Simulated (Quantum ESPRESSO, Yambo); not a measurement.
In doubt: a PseudoDojo file used here is known to give poor structures and forces, which bears on pressures, cells, forces and phonons.

A series of runs on CuI (Marshite).

The database entry behind the starting cell differs from later determinations by our own check (about 0.15 % long (mineral sample)), so it need not match the best structure at ambient conditions.

```xyz
2
Lattice="0.0000 3.0315 3.0315 3.0315 0.0000 3.0315 3.0315 3.0315 0.0000" Properties=species:S:1:pos:R:3 pbc="T T T"
Cu    1.5157    1.5157    1.5157
I     0.0000    0.0000    0.0000
```

The cell and positions come from the Crystallography Open Database and are kept as given unless a step says otherwise. Spin-orbit coupling is left out unless a run names it.

Binding of the lowest exciton below the direct gap on several meshes. The term is the screened Coulomb energy of one cell of the mesh. Program: Yambo 5.3.0.

```
     run  mesh cell's Coulomb term (eV)  binding (eV)
12×12×12                         0.1466         0.132
10×10×10                         0.1744         0.156
   8×8×8                         0.2125         0.189
   4×4×4                         0.2821         0.252
```

Q: Fit the values against the mesh cell's Coulomb term by a straight line and predict the withheld run, 6×6×6 (mesh cell's Coulomb term = 0.2596). How good is the prediction?

Least squares: the means are x = 0.2039 and y = 0.182 eV; Σ(x − x̄)(y − ȳ) = 0.009202 and Σ(x − x̄)² = 0.01034, so the slope is 0.8902.

binding: 0.001 +0.8902 x eV, with an r.m.s. residual of 0.001 eV. It predicts 0.232 eV; the run gave 0.231 eV, a miss of −0.001 eV, 1 % of the range of the series. The prediction is good.

The binding follows the mesh's own term while the mesh is too coarse to resolve the exciton, and levels off only beyond that, so no converged binding can be read from this line.

Limits: not at the basis limit; d shell near the gap, gap tends to lie low; no spin-orbit coupling.

Wall times in the study that this comes from, which may hold more runs than are used here (PBE, CuI, 2 atoms, cutoff 84 Ry), all on 8 MPI ranks of Arm Neoverse V2, shared host:

| program | run | k-mesh | bands | wall time |
| --- | --- | --- | --- | --- |
| Quantum ESPRESSO's pw.x | SCF | 6×6×6 | – | 5.5 s |
| Quantum ESPRESSO's pw.x | states at fixed density | 6×6×6 | 35 | 2.5 s |
| Quantum ESPRESSO's pw.x | states at fixed density | 8×8×8 | 35 | 4 s |
| Quantum ESPRESSO's pw.x | states at fixed density | 10×10×10 | 35 | 5.7 s |
| Quantum ESPRESSO's pw.x | states at fixed density | 12×12×12 | 35 | 8.3 s |

Each time is that of one step. Some steps read the files of earlier runs, which need not all be listed here.

[Paths, hosts, dates, memory and timing lines, banners, echoed tables and standing remarks are left out of the program output.]

[Logs are printed without paths, hosts, clocks, repeated set-up lines and the standing remarks that a program may print on its own settings, such as how far it seeks lower states.]

[Runs of the session that timed out or met a known fault of the program may be left out.]

[Hosts, paths, dates, database ids (printed as entryN), source tags and the programs' standing remarks are cut or masked in the printed files.]

[This study's Quantum ESPRESSO runs used version 7.5.]
